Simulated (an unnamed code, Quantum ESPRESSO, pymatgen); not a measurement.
# SrTiO3: is the PBE cell converged?, part 2 of 2

A determination of SrTiO3 (doi:10.1007/s002690000103, 2000; from the Crystallography Open Database) has the symmetry Pm-3m by its coordinates and, in the standard setting, a = 3.9053 Å; the temperature isn't stated. Of 2 other database entries left by a screen for date, conditions and known doubts (one for each paper, copies merged, outliers from papers on other subjects dropped), 2 agree within 0.3 % on the edges; their volumes differ by -0.5 to 0.0 %. An edge of 3.905 Å at 300 K is reported in pmc:4588568. The database also has entries of this formula in I4/mcm, which weren't examined. The runs start from another database entry of the same phase, one of these (a = 3.8990 Å). The calculations give a static lattice, without the thermal and zero-point expansion that the measured cell holds, so a cell somewhat smaller than measured can be the better one. Before PBE is judged against this, how far do numerical settings and the program move its result?

Plane-wave DFT relaxations.

So far. Step 4 (PBE, cutoff 600 eV): PBE, cutoff 600 eV: volume error +2.4 %, against +2.4 % for PBE; the edges move by 0.00 % at most. Step 5 (PBE, k-mesh 9×9×9): PBE, k-mesh 9×9×9: volume error +2.4 %, against +2.4 % for PBE; the edges move by 0.00 % at most.

### Step 6. PBE, smearing 0.01 eV

Level of this step: DFT, PBE, plane waves, PAW files of the set soft_1, scalar-relativistic, no spin, cell and ions relaxed at zero pressure, no thermal or zero-point expansion; PAW set soft_1 (unnamed code).

This run takes the base input with another smearing width, since occupation smearing acts like an electronic temperature.

Contents of input.yaml:

```yaml
crystal:
  lattice:
    - [3.899, 0.0, 0.0]
    - [0.0, 3.899, 0.0]
    - [0.0, 0.0, 3.899]
  atoms:
    - { symbol: Sr, position: [0.5, 0.5, 0.5] }
    - { symbol: Ti, position: [0.0, 0.0, 0.0] }
    - { symbol: O, position: [0.5, 0.0, 0.0] }
    - { symbol: O, position: [0.0, 0.5, 0.0] }
    - { symbol: O, position: [0.0, 0.0, 0.5] }
kpoints:
  mp_grid: { grid: [7, 7, 7] }
scf:
  occupations: { method: fermi_dirac, width: 0.01 }
hamiltonian:
  xc: pbe
  pseudopotentials: { kind: paw, paw: { folder: soft_1 } }
relax:
  f_tol: 0.01
  max_steps: 60
  cell: { stress_tol: 0.02 }
output:
  forces: true
  stress: true
```

Command:

```bash
$ dft run input.yaml --threads 4 --pin off --max-ram 10240MiB --backend cpu --events-out ev --progress --plain --runs-dir out
```

Numbers of over 12 decimals in the logs are rounded to 6 here.

Output:

```text
[...]
Crystal: 5 atoms, lattice volume = 59.273 Å³
Basis set: ecut = 420 eV, 1189 PW (Γ), exchange–correlation on 54×54×54 points (8 copies of the dense FFT grid, shifted against one another)
Bands: 25, of which v1, the nominal top of the filled ones, is band 20 counted from 1 (19 counted from 0)
Symmetry: 48 space group operations
[...]
k-points: 20 of 343
[...]
P = ⅓ Tr σ = 0.0046 GPa (0.046 kbar)
--- Relaxed structure (4 steps of the walk, 4 accepted, 2 SCFs on fresh bases) ---
[...]
cell:  # Å, volume = 61.0013 Å³
    - [3.936525, 0, 0]
    - [0, 3.936525, 0]
    - [0, 0, 3.936525]
  atoms:
    - { symbol: Sr, position: [0.5, 0.5, 0.5] }
    - { symbol: Ti, position: [0, 0, 0] }
    - { symbol: O, position: [0.5, 0, 0] }
    - { symbol: O, position: [0, 0.5, 0] }
    - { symbol: O, position: [0, 0, 0.5] }
[key lines of the parts left out:]
SCF converged after 8 iterations
Free energy (F): -7754.517339 eV
Fermi energy:    10.525409 eV
```

It took 3.6 s on 4 threads of Arm Neoverse V1, shared host; peak memory 0.36 GiB.

Conventional cell: a = 3.9365 Å (+0.80 %); volume 12.200 Å³ an atom.

PBE, smearing 0.01 eV: volume error +2.4 %, against +2.4 % for PBE; the edges move by 0.00 % at most, and across a gap the smearing has little to act on.

### Step 7. PBE (QE, GBRV)

Another program, Quantum ESPRESSO, with other potentials tests how much of the PBE result belongs to the implementation.

Contents of pw.in:

```
&control
  calculation = 'vc-relax'
  pseudo_dir = './'
  outdir = './tmp'
  disk_io = 'none'
  tstress = .true.
  tprnfor = .true.
  forc_conv_thr = 3.89e-04
  etot_conv_thr = 1.0e-4
  nstep = 60
/
&system
  ibrav = 0
  nat = 5
  ntyp = 3
  ecutwfc = 40
  ecutrho = 240
  occupations = 'smearing'
  smearing = 'fd'
  degauss = 0.00367
/
&electrons
  conv_thr = 2.5e-08
  mixing_beta = 0.4
  electron_maxstep = 120
/
&ions
/
&cell
  press_conv_thr = 0.15
/
ATOMIC_SPECIES
  Sr 87.620 sr_pbe_v1.uspp.F.UPF
  Ti 47.867 ti_pbe_v1.4.uspp.F.UPF
  O 15.999 o_pbe_v1.2.uspp.F.UPF
CELL_PARAMETERS angstrom
  3.89900000 0.00000000 0.00000000
  0.00000000 3.89900000 0.00000000
  0.00000000 0.00000000 3.89900000
ATOMIC_POSITIONS crystal
  Sr 0.50000000 0.50000000 0.50000000
  Ti 0.00000000 0.00000000 0.00000000
  O 0.50000000 0.00000000 0.00000000
  O 0.00000000 0.50000000 0.00000000
  O 0.00000000 0.00000000 0.50000000
K_POINTS automatic
  7 7 7 0 0 0
```

Command:

```bash
$ OMP_NUM_THREADS=1 mpirun -n 4 pw.x -nk 4 -in pw.in > pw.x.log
```

Output:

```text
Program PWSCF v.7.5 starts

     This program is part of the open-source Quantum ESPRESSO suite
     for quantum simulation of materials; please cite
         "P. Giannozzi et al., J. Phys.:Condens. Matter 21 395502 (2009);
         "P. Giannozzi et al., J. Phys.:Condens. Matter 29 465901 (2017);
         "P. Giannozzi et al., J. Chem. Phys. 152 154105 (2020);
          URL
     in publications or presentations arising from this work. More details at

[...]
0.00000000   0.00000282   0.00000000            0.00        0.41        0.00
   0.00000000   0.00000000   0.00000282            0.00        0.00        0.41

     Message from routine punch:
     Nothing written, as per user request (disk_io='none')

     [... timings left out ...]
=------------------------------------------------------------------------------=
   JOB DONE.
=------------------------------------------------------------------------------=
[key lines of the parts left out:]
!    total energy              =    -287.01382482 Ry
the Fermi energy is    10.6321 ev
convergence has been achieved in  13 iterations
```

Conventional cell: a = 3.9378 Å (+0.83 %); volume 12.212 Å³ an atom.

PBE (QE, GBRV): volume error +2.5 %, against +2.4 % for PBE; the edges move by 0.03 % at most.

### Step 8. Side by side

| run | Δa (%) | ΔV (%) | wall time |
| --- | --- | --- | --- |
| PBE | +0.80 | +2.4 | 4 s |
| PBE, cutoff 300 eV | +0.61 | +1.8 | 5.5 s |
| PBE, cutoff 600 eV | +0.80 | +2.4 | 4.1 s |
| PBE, k-mesh 9×9×9 | +0.80 | +2.4 | 5.4 s |
| PBE, smearing 0.01 eV | +0.80 | +2.4 | 3.6 s |
| PBE (QE, GBRV) | +0.83 | +2.5 | – |

The unnamed code times are on 4 threads of Arm Neoverse V1, shared host.

### Step 9. Summary of results

```json
{"measured volume": "11.912 Å³ an atom", "PBE, base settings": "12.200 Å³ an atom (+2.4 %)", "range over the runs of the table": "+1.8 to +2.5 %"}
```

In words: Among the runs of the table, settings and programs move the PBE volume by 0.6 points at most (PBE, cutoff 300 eV) and single edges by 0.19 %, against a volume error of +2.4 % in the base run. A denser mesh and a higher cutoff move no edge by more than 0.01 %. Across programs and their potentials the volume differs by +0.1 points (PBE (QE, GBRV)); their own cutoffs and meshes weren't tested, so this compares set-ups and not programs. Thermal and zero-point motion add to the measured volume, from a few tenths of a percent in stiff or open networks to a few percent in soft salts, soft metals and crystals of the lightest elements. A static lattice lacks it, so the fair target lies below the measured volume, by an amount that wasn't calculated. The other entries differ from the reference by up to 0.5 % in volume. Entries of lower symmetry may be the phase that is stable on cooling, which a static calculation would prefer. The series held 18 more runs that this account leaves out, of which 6 used unsound settings on purpose. Their results may lie outside the ranges given here.

[Logs are printed without paths, hosts, clocks, repeated set-up lines and the standing remarks that a program may print on its own settings, such as how far it seeks lower states.]

[Hosts, paths, dates, database ids (printed as entryN), source tags and the programs' standing remarks are cut or masked in the printed files.]

[Quantum ESPRESSO's closing line is left out.]
